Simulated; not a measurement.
# The substitutional impurity Sn_Si in SiC (F-43m) at charge −1, part 2 of 2

How does the lattice of SiC (F-43m) respond to Sn_Si at charge −1, and which states lie at the filling edge? The model is a cell of 54 host atoms with 1 Si taken out and 1 Sn put in.

Plane-wave PAW DFT, r2SCAN; relaxation and single points of a defect supercell at fixed charge in a uniform background.

So far: Set-up; Relaxation, r2SCAN.

## Step 3: Single point on the relaxed structure

Level of this step: plane-wave PAW DFT, r2SCAN; single point of a charged defect supercell on the structure relaxed with r2SCAN; PAW set soft_1.

This run also reports how far each state near the gap is spread, and the spin density at the nuclei.

qm1_M1.point/input.yaml

```yaml
crystal:
  checkpoint: "../qm1_M1.relax.run"
  host: checkpoint
total_charge: -1
basis:
  ecutwfc: 500
  xc_grid: 2
hamiltonian:
  xc: r2scan
  pseudopotentials: { kind: paw, paw: { folder: soft_1 } }
kpoints:
  mp_grid: { grid: [2, 2, 2], shift: [0.5, 0.5, 0.5] }
magnetization:
  spin_polarized: true
  initial_magnetization: 1
  spin_locking: { lock_magnetization: hard }
scf:
  occupations: { method: fixed }
  max_iter: 80
output:
  forces: true
  eigenvalues: true
  charged_corrections:
    epsilon: 7.06
    static_epsilon: 10.43
    defect_position: [0.333333, 0.666667, 0.666667]
  eigenstates: { localisation: true }
  populations: true
  efg: {}
  band_densities: [{ bands: [v1, v1] }, { bands: [c1, c1] }]
  write_density: true
  write_potential: true
  volumetric_format: npy
checkpoint:
  read: "../qm1_M1.relax.run"
  write: "../qm1_M1.point.run"
  compress: false
  write_wavefunctions: false
  write_every: 100000
```

Run with:

```console
$ dft run input.yaml --threads 4 --pin off --max-ram 7536MiB --backend cpu --events-out ev --progress --plain --runs-dir out
```

Numbers of over 12 decimals in the logs are rounded to 6 here.

The log of the run:

```text
[...]
crystal.checkpoint: the structure is that of <dir>, a `relax` run, at its step 5: its result, under r2scan at a charge of -1 e; 54 atoms read, 0 with a starting moment; crystal.structure_sha256 for this input is
Sn: output.efg is read without spin–orbit coupling, which moves field gradients at and beside such atoms by some per cent and up to a factor of two; PAW files take it under magnetization.noncollinear and magnetization.spin_orbit
[...]
Crystal: 54 atoms, lattice volume = 558.142 Å³
Basis set: ecut = 500 eV, 14163 PW (Γ), exchange–correlation on 144×144×144 points (8 copies of the dense FFT grid, shifted against one another)
Bands: 168, of which v1, the nominal top of the filled ones, is band 114 counted from 1 (113 counted from 0)
Symmetry: 1 space group operations
[...]
k-points: 4 of 8 (time reversal used)
[...]
Stability of the state it starts from, as read at its close in the collinear treatment: not read, because the mixer in use, unlike msr1, does not test its closes by its own steps (another_mixer); its run was given moments
Starting moments: Σ|m| = 1 μB on 54 of 54 sites; this step starts from the density that it was given
[...]
SCF iter   1: F=—  HF=-29450.272878 eV  |F-HF|=—  |Δ(HF+E_count)|=         —  Δρ=1.56e-6 (↑1.56e-6 ↓1.56e-6)  dr2=3.36e-8  dr2_τ=1.71e-10  dr2_m=5.16e-12  M=1.000 μB ∫|m|=1.035 μB  β_m=1.20  ethr=4.68e-11  ⟨swp⟩=3.0  Hψ=3166  notcnv=0
[...]
SCF iter   2: F=-29450.272878 eV  HF=-29450.272878 eV  |F-HF|=1.09e-8  |Δ(HF+E_count)|=   7.53e-9  Δρ=1.17e-6 (↑1.17e-6 ↓1.17e-6)  dr2=1.88e-8  dr2_τ=9.76e-11  dr2_m=3.58e-13  M=1.000 μB ∫|m|=1.035 μB  ethr=1.48e-11  ⟨swp⟩=7.0  Hψ=6480  notcnv=0
SCF 1 converged in 2 iterations: F = -29450.272878 eV  dr2 = 1.88e-8
[...]
this state was not tested for a lower state beside it, because the mixer in use, unlike msr1, does not test its closes by its own steps (another_mixer; see scf.mixing.algorithm and scf.lower_state_search)
SCF converged after 2 iterations
Magnetization: 1.0000 μB (114.0000 up, 113.0000 down)
Absolute magnetization: 1.0397 μB (∫|ρ↑−ρ↓|, with the PAW one-centre terms)
[...]
Per-site moments (μB) at R_I (Å): [(0.00483533, 0.777852), (0.00172096, 0.777500), (0.00478641, 0.777572), [... 51 left out ...]
Free energy (F): -29450.272878 eV
[...]
Internal energy: -29450.272878 eV  (E = F + TS)
E sigma→0 (E₀):  -29450.272878 eV
Fermi energy:    12.169248 (↑ 12.397897, ↓ 9.660092) eV
[...]
--- Forces (eV/Å), atoms counted from 1 ---
  atom   1  Si     0.00079912     0.00074157     0.00016277
  atom   2  C     -0.00435073     0.00251141    -0.00143620
  [... 10 atoms left out ...]
  atom  13  Si     0.00196935     0.00257452     0.00162205
  [... 4 atoms left out ...]
  atom  18  C     -0.00220737    -0.00034457    -0.00114782
  [... 6 atoms left out ...]
  atom  25  Si     0.00014264     0.00067319     0.00515670
  [... 3 atoms left out ...]
  atom  29  Si    -0.00080587     0.00108284     0.00263648
  atom  30  C     -0.00143679     0.00236695    -0.00462149
  atom  31  Si     0.00208335     0.00222455    -0.00178110
  [... 2 atoms left out ...]
  atom  34  C      0.00252911    -0.00074215    -0.00280060
  atom  35  Sn     0.00239314     0.00133491     0.00300082
  atom  36  C     -0.00649550    -0.00423259    -0.00480132
  [... 10 atoms left out ...]
  atom  47  Si     0.00182646     0.00073675    -0.00061291
  [... 7 atoms left out ...]
  max |Σ_I F_I| component: 3.15e-3 eV/Å
--- PAW observables at the nuclei: V_zz in 10²¹ V/m², potentials from the cell's mean, atoms counted from 1 ---
  [... 24 lines on atoms farther from the defect left out ...]
  atom  13  Si V_zz =    +0.807629   η = 0.4566   by run symmetry: allowed
            electrostatic potential = -1362.060202 V   contact ρ = 12850.632364 e/Å³   contact ρ_s (e/Å³): all electrons +0.027436, valence +0.025557
  [... 8 lines on atoms farther from the defect left out ...]
  atom  18  C  V_zz =    +0.652038   η = 0.0667   by run symmetry: allowed
[...]
atom  25  Si V_zz =    +0.805426   η = 0.4631   by run symmetry: allowed
[...]
atom  29  Si V_zz =    +0.722684   η = 0.6518   by run symmetry: allowed
[...]
atom  30  C  V_zz =    +0.651303   η = 0.0659   by run symmetry: allowed
[...]
atom  31  Si V_zz =    +0.778622   η = 0.4389   by run symmetry: allowed
[...]
atom  34  C  V_zz =    +0.652138   η = 0.0669   by run symmetry: allowed
[...]
atom  35  Sn V_zz =    +0.231755   η = 0.0648   by run symmetry: allowed
[...]
atom  36  C  V_zz =    +0.686032   η = 0.0014   by run symmetry: allowed
[...]
atom  47  Si V_zz =    +0.804904   η = 0.4610   by run symmetry: allowed
[...]
--- Charged-cell corrections in eV (Makov–Payne, q = -1.000 e, ε = 7.060 of the electrons, 10.430 with the ions) ---
[...]
E_corr1          = +0.357746  (monopole, q²α_M/2εL)
  F Makov-Payne    = n/a  (the rows are of the electrons' constant alone; dft place-levels tells what screens the charge)
[...]
--- Band table (eV; the first three rows and the last of 8) ---
[...]
[... further k-points left out ...]
--- Löwdin populations: 54 sites ---
  site symbol       q [e]    m [muB]
     0     Si      2.9706     0.0260
     1      C      4.9823     0.0071
  [... 10 atoms left out ...]
    12     Si      2.9602     0.0233
  [... 4 atoms left out ...]
    17      C      5.0375     0.0101
  [... 6 atoms left out ...]
    24     Si      2.9603     0.0233
  [... 3 atoms left out ...]
    28     Si      2.9613     0.0241
    29      C      5.0375     0.0101
    30     Si      2.9606     0.0244
  [... 2 atoms left out ...]
    33      C      5.0375     0.0101
    34     Sn     12.7829     0.0175
    35      C      5.0397     0.0158
  [... 10 atoms left out ...]
    46     Si      2.9602     0.0233
  [... 7 atoms left out ...]
  spilling = 0.010214 (of n_electrons = 227.000000)
--- Band densities, each state counted as filled ---
  window                                       electrons  max residual (eV)  cut levels
  bands: [v1, v1]                    1.000000 + 1.000000             2.4e-5           0
  bands: [c1, c1]                    1.000000 + 1.000000             2.1e-5           2
```

Run time: 60 s. Hardware: 4 threads of Arm Neoverse V1, shared host; peak memory 2.9 GiB.

States next to the filling edge at the first k-point, on the run's own zero (eigenstates.tsv). The participation number counts the atoms that a state is spread over, of 54; bands count from 0.

| spin | band | energy (eV) | occupation | participation | largest share on | share |
| --- | --- | --- | --- | --- | --- | --- |
| down | 107 | 8.901 | 1.00 | 33.1 | C12 | 0.07 |
| down | 108 | 9.043 | 1.00 | 22.4 | C36 | 0.13 |
| down | 109 | 9.172 | 1.00 | 28.9 | C30 | 0.08 |
| down | 110 | 9.172 | 1.00 | 28.9 | C34 | 0.10 |
| down | 111 | 9.660 | 1.00 | 29.2 | C18 | 0.08 |
| down | 112 | 9.660 | 1.00 | 29.2 | C34 | 0.09 |
| down | 113 | 12.539 | 0.00 | 50.0 | Si37 | 0.03 |
| down | 114 | 12.588 | 0.00 | 49.9 | Si9 | 0.03 |
| down | 115 | 12.588 | 0.00 | 49.9 | Si9 | 0.03 |
| down | 116 | 13.303 | 0.00 | 50.0 | Si17 | 0.03 |
| down | 117 | 13.343 | 0.00 | 50.6 | Si53 | 0.03 |
| up | 108 | 9.024 | 1.00 | 22.4 | C36 | 0.13 |
| up | 109 | 9.164 | 1.00 | 28.9 | C30 | 0.08 |
| up | 110 | 9.164 | 1.00 | 28.9 | C34 | 0.10 |
| up | 111 | 9.650 | 1.00 | 29.2 | C18 | 0.08 |
| up | 112 | 9.650 | 1.00 | 29.2 | C34 | 0.09 |
| up | 113 | 12.398 | 1.00 | 49.9 | Si37 | 0.03 |
| up | 114 | 12.494 | 0.00 | 49.9 | Si27 | 0.03 |
| up | 115 | 12.494 | 0.00 | 49.9 | Si15 | 0.03 |
| up | 116 | 13.184 | 0.00 | 49.7 | Si17 | 0.03 |
| up | 117 | 13.261 | 0.00 | 50.5 | Si53 | 0.03 |
| up | 118 | 13.261 | 0.00 | 50.5 | Si23 | 0.03 |

Löwdin populations of the atoms near the centre, and their excess over far atoms of the same element, which can also hold differences between inequivalent host sites (the log counts sites from 0):

| atom | distance from the centre (Å) | electrons | excess |
| --- | --- | --- | --- |
| Sn35 | 0.01 | 12.783 | - |
| C30 | 2.06 | 5.037 | 0.050 |
| C36 | 2.07 | 5.040 | 0.052 |
| C18 | 2.07 | 5.038 | 0.050 |
| C34 | 2.08 | 5.037 | 0.050 |
| Si25 | 3.10 | 2.960 | -0.007 |
| Si29 | 3.10 | 2.961 | -0.006 |
| Si47 | 3.10 | 2.960 | -0.007 |

The atoms' spheres hold 0.17 of the 1 μB, none over 0.01 μB.

Isotropic hyperfine couplings from the contact spin densities (Fermi contact term with core polarisation, no dipolar part), the largest:

| atom | isotope | distance from the centre (Å) | contact spin density (e/Å³) | A (MHz) |
| --- | --- | --- | --- | --- |
| C38 | 13C | 5.65 | 0.211 | 35.2 |
| C36 | 13C | 2.07 | 0.201 | 33.4 |
| C10 | 13C | 5.65 | 0.191 | 31.8 |
| C18 | 13C | 2.07 | 0.153 | 25.4 |
| C30 | 13C | 2.06 | 0.152 | 25.4 |
| C34 | 13C | 2.08 | 0.152 | 25.4 |
| C40 | 13C | 5.65 | 0.140 | 23.3 |
| C44 | 13C | 5.65 | 0.140 | 23.3 |
| C2 | 13C | 5.65 | 0.140 | 23.3 |
| C12 | 13C | 3.61 | 0.131 | 21.9 |

Spin density in the ac plane at fractional y = 0.667, through the centre, with atoms of Si and Sn within 0.45 Å of it.

Ten even steps from '_' (-0.72 × 1e-3 e/Å³) to '@' (6.26 × 1e-3 e/Å³), each cell a mean:
```
..--**##****##%%==::::====++**##**--::==++++====++--
::--**########%%##--::--==++++####++::--++++++++++==
::::--++**********==..::--==++++**++--::==++++======
::..::--==========--::..::--==++++==--::::========--
::..::::::::--::::::----::::--====--::....::--====--
::....::............::----....--==--..______..::==--
....::::::..::----::..::--::::::::::..::::......::::
..::======--::--++==::..::--==++--..::==++++++++==::
::--##%%##**++----++::..::==++####--::**@@%%%%%%@@**
--::**@@@@%%%%++----::..--==**##%%++::==@@@@%%%%@@%%
==..--**%%@@@@##++::....::==**####++::::++##%%######
--..__--**%%@@%%**--....::==**##**++::__::==******++
--..____::++%%@@**--::::::--++####++::____::--++++==
::..______::++%%##==::..::::==**##++::______..::====
............::--==::........::--==--............::::
....::::--====--::....::::::::::::....--========--::
::::--==++**%%%%==..::--------==--::::++##****####++
--..--++**##%%@@##--::========++++--::++%%%%%%##%%##
==..::==**##%%%%##==..::======++++--::::**%%%%%%####
==....::++##%%%%##==....--==++++++==::..::++%%%%%%**
==..__..::++%%@@%%==..__::--==++++==--..__::++%%@@##
--..______::++%%%%==..__..::--==++==--::..__::++####
::..........::--==::......::::::--::::::::......----
..::--========--::..::::----====::..::--==------::..
```
Columns run along a (9.2 Å), rows up along c (9.2 Å). Atoms in or near the plane, at fractional coordinates: Si at (0.00, 0.00), Si at (0.00, 0.33), Si at (0.00, 0.67), Si at (0.33, 0.00), Si at (0.33, 0.33), Sn at (0.33, 0.67), Si at (0.67, 0.00), Si at (0.67, 0.33), Si at (0.67, 0.67).

Electrostatic potential energy in the ac plane at fractional y = 0.667, through the centre, with atoms of Si and Sn within 0.45 Å of it. With pseudopotentials it is smooth inside the atoms' cores, unlike the true potential.

Values in eV, 13 rows by 16 columns, each cell a mean:
```
-18 -15   8  10  -4 -16 -21   2  11   2 -15 -20  -7  10   8 -12
  3   3   9  11  10   6   2   7  11  11   7   1   4  10  11   9
  6   2   7   4  -3   2   6   2   8   4   4   5  -2   7   6   3
-14   2   7  -5 -10  -4  -7   5   6 -14 -18 -11   2   5  -8 -20
-13 -14   8   5 -10   7  -6  -3   9  -4 -15 -17  -7  10   2 -17
 -8  -4   8  11   5  -8 -13  -1  10  10   2  -9  -1  10  11   5
  8   2   7  10   8   9   6   7  10   9   9   7   2   9   9   8
 -8   1   1   3 -15 -11   2   2   5  -9 -15  -2   0   4  -3 -17
-10 -11   8   5 -18  -7 -16   5   8 -10 -12 -16  -2   9  -1 -17
-16 -12   7  11   2 -14 -18   2  11   7  -9 -19  -7   9  10  -4
  8   4   9  11  10   9   4   7  11  10  10   6   5  10  10  10
  1  -1   1   5  -8  -3   2  -2   6  -3  -5   3  -3   4   0  -9
-14  -3   7   4 -20 -11 -12   5   7 -15 -13 -15   2   8  -7 -17
```
Columns run along a (9.2 Å; values clipped at the 3rd and 97th percentile), rows up along c (9.2 Å). Atoms in or near the plane, at fractional coordinates: Si at (0.00, 0.00), Si at (0.00, 0.33), Si at (0.00, 0.67), Si at (0.33, 0.00), Si at (0.33, 0.33), Sn at (0.33, 0.67), Si at (0.67, 0.00), Si at (0.67, 0.33), Si at (0.67, 0.67).

Valence density in the ac plane at fractional y = 0.667, through the centre, with atoms of Si and Sn within 0.45 Å of it. It is the smooth field of the valence electrons, not physical close to the nuclei.

Values in units of 1e0 e/Å³, 13 rows by 16 columns, each cell a mean:
```
0.3 0.3 0.2 0.2 0.2 0.3 0.3 0.3 0.2 0.2 0.3 0.3 0.3 0.2 0.2 0.3
0.6 0.6 0.3 0.1 0.2 0.4 0.6 0.5 0.2 0.1 0.3 0.6 0.5 0.2 0.1 0.3
0.6 0.8 0.6 0.4 0.5 0.5 0.6 0.8 0.5 0.3 0.3 0.7 0.9 0.6 0.3 0.3
0.4 0.7 0.6 0.7 4.0 5.4 1.4 0.6 0.6 0.5 0.3 0.5 0.8 0.7 0.6 0.3
0.2 0.3 0.3 0.3 2.9 8.9 4.8 0.6 0.3 0.3 0.2 0.2 0.4 0.3 0.3 0.2
0.5 0.5 0.2 0.1 0.3 1.2 1.5 0.5 0.1 0.1 0.3 0.5 0.4 0.2 0.1 0.2
0.5 0.8 0.6 0.3 0.2 0.3 0.6 0.5 0.3 0.2 0.3 0.6 0.8 0.4 0.2 0.2
0.5 0.8 0.8 0.6 0.3 0.4 0.7 0.8 0.7 0.4 0.3 0.6 0.9 0.8 0.5 0.3
0.2 0.4 0.4 0.4 0.3 0.2 0.4 0.5 0.5 0.4 0.2 0.3 0.4 0.4 0.4 0.2
0.4 0.4 0.2 0.1 0.2 0.3 0.4 0.3 0.2 0.2 0.3 0.4 0.3 0.2 0.1 0.3
0.5 0.7 0.4 0.2 0.2 0.4 0.7 0.6 0.2 0.1 0.3 0.6 0.7 0.3 0.1 0.2
0.5 0.9 0.8 0.5 0.3 0.4 0.8 0.9 0.6 0.3 0.3 0.7 0.9 0.8 0.4 0.3
0.3 0.6 0.6 0.5 0.3 0.2 0.5 0.6 0.6 0.4 0.2 0.4 0.6 0.6 0.5 0.2
```
Columns run along a (9.2 Å), rows up along c (9.2 Å). Atoms in or near the plane, at fractional coordinates: Si at (0.00, 0.00), Si at (0.00, 0.33), Si at (0.00, 0.67), Si at (0.33, 0.00), Si at (0.33, 0.33), Sn at (0.33, 0.67), Si at (0.67, 0.00), Si at (0.67, 0.33), Si at (0.67, 0.67).

From the caveats of place-levels on the r2SCAN run of this state at a 2×2×2 shifted mesh, each cut to its opening words:

- charge −1 (1 μB): it parts from the run at its places by a charge that spreads by about 3.3 Å along one vector (1.3 Å or more is wide), by its potential at epsilon 7.06, taken [...]
- charge −1 (1 μB): a band-filling correction moves a carrier to the host's band edge, which changes its energy by -0.708 eV
- charge −1 (1 μB): its alignment with the host at atomic sites is doubtful: the mean over the far sites moves by +0.1299 eV from their farther parts to their nearer, more than [...]
- charge −1 (1 μB): flagged: stability check not made

## Step 4: Outcome

| Item | Value |
| --- | --- |
| charge | −1 |
| total moment | 1.00 μB, locked in the input |
| energy gained in the first finished relaxation of this state as set up | 4.32 eV, from the randomly displaced start |
| largest displacement from the ideal sites | 0.19 Å |
| neighbours of Sn35 | C 2.07, C 2.07, C 2.07, C 2.07, Si 3.11, Si 3.11, Si 3.11, Si 3.11, Si 3.11, Si 3.11, Si 3.11, Si 3.11, Si 3.11, Si 3.11 Å |
| move of Sn35 off its site | 0.00 Å |
| states at the filling edge | highest filled above lowest empty |

What this shows: At charge −1 the cell relaxes by 4.32 eV from its start (a figure that depends in part on that start) in its first finished relaxation; after the last one (r2SCAN) atoms stand up to 0.19 Å from the ideal sites. place-levels (r2SCAN) holds charge −1 at 1 μB, and puts (0/−1) at 1.76 eV (with band filling) above the valence top, with a gap of 1.71 eV. The energy fell by 4.319 eV from the randomly displaced start; against the sites as typed, C34 ends farthest off, by 0.19 Å, once the mean shift is taken out. Against a neutral run at the same places, place-levels reads the difference in charge as wide (3.26 Å where it is widest against the cell, wide from 1.31 Å); the carrier so read can be that of either run. Under r2SCAN at a 2×2×2 shifted mesh, the highest filled level lies above the lowest empty one, over k-points or spin channels, which fixed occupations don't describe. Under r2SCAN at a 2×2×2 shifted mesh, the place-levels run that reads this state adds a band-filling term of -0.71 eV, which it does where it finds carriers beyond a band edge of the host. Under r2SCAN the spin or a carrier reads as spread out; as far as it is, those hyperfine couplings shrink as the cell grows and aren't those of a centre alone. Keep in mind: r2SCAN makes the gap too small and tends to spread out bound carriers; spin–orbit coupling, which can matter with heavy atoms, is left out.

[Logs are printed without paths, hosts, clocks, repeated set-up lines and the standing remarks that a program may print on its own settings, such as how far it seeks lower states.]

[Hosts, paths, dates, database ids (printed as entryN), source tags and the programs' standing remarks are cut or masked in the printed files.]

[A defect's name tells the site on which it was built; relaxed atoms can leave that site.]

[For some hosts the program warned that the k-mesh of the response run may be too coarse for force constants and the static dielectric constant; such warnings are not shown here.]
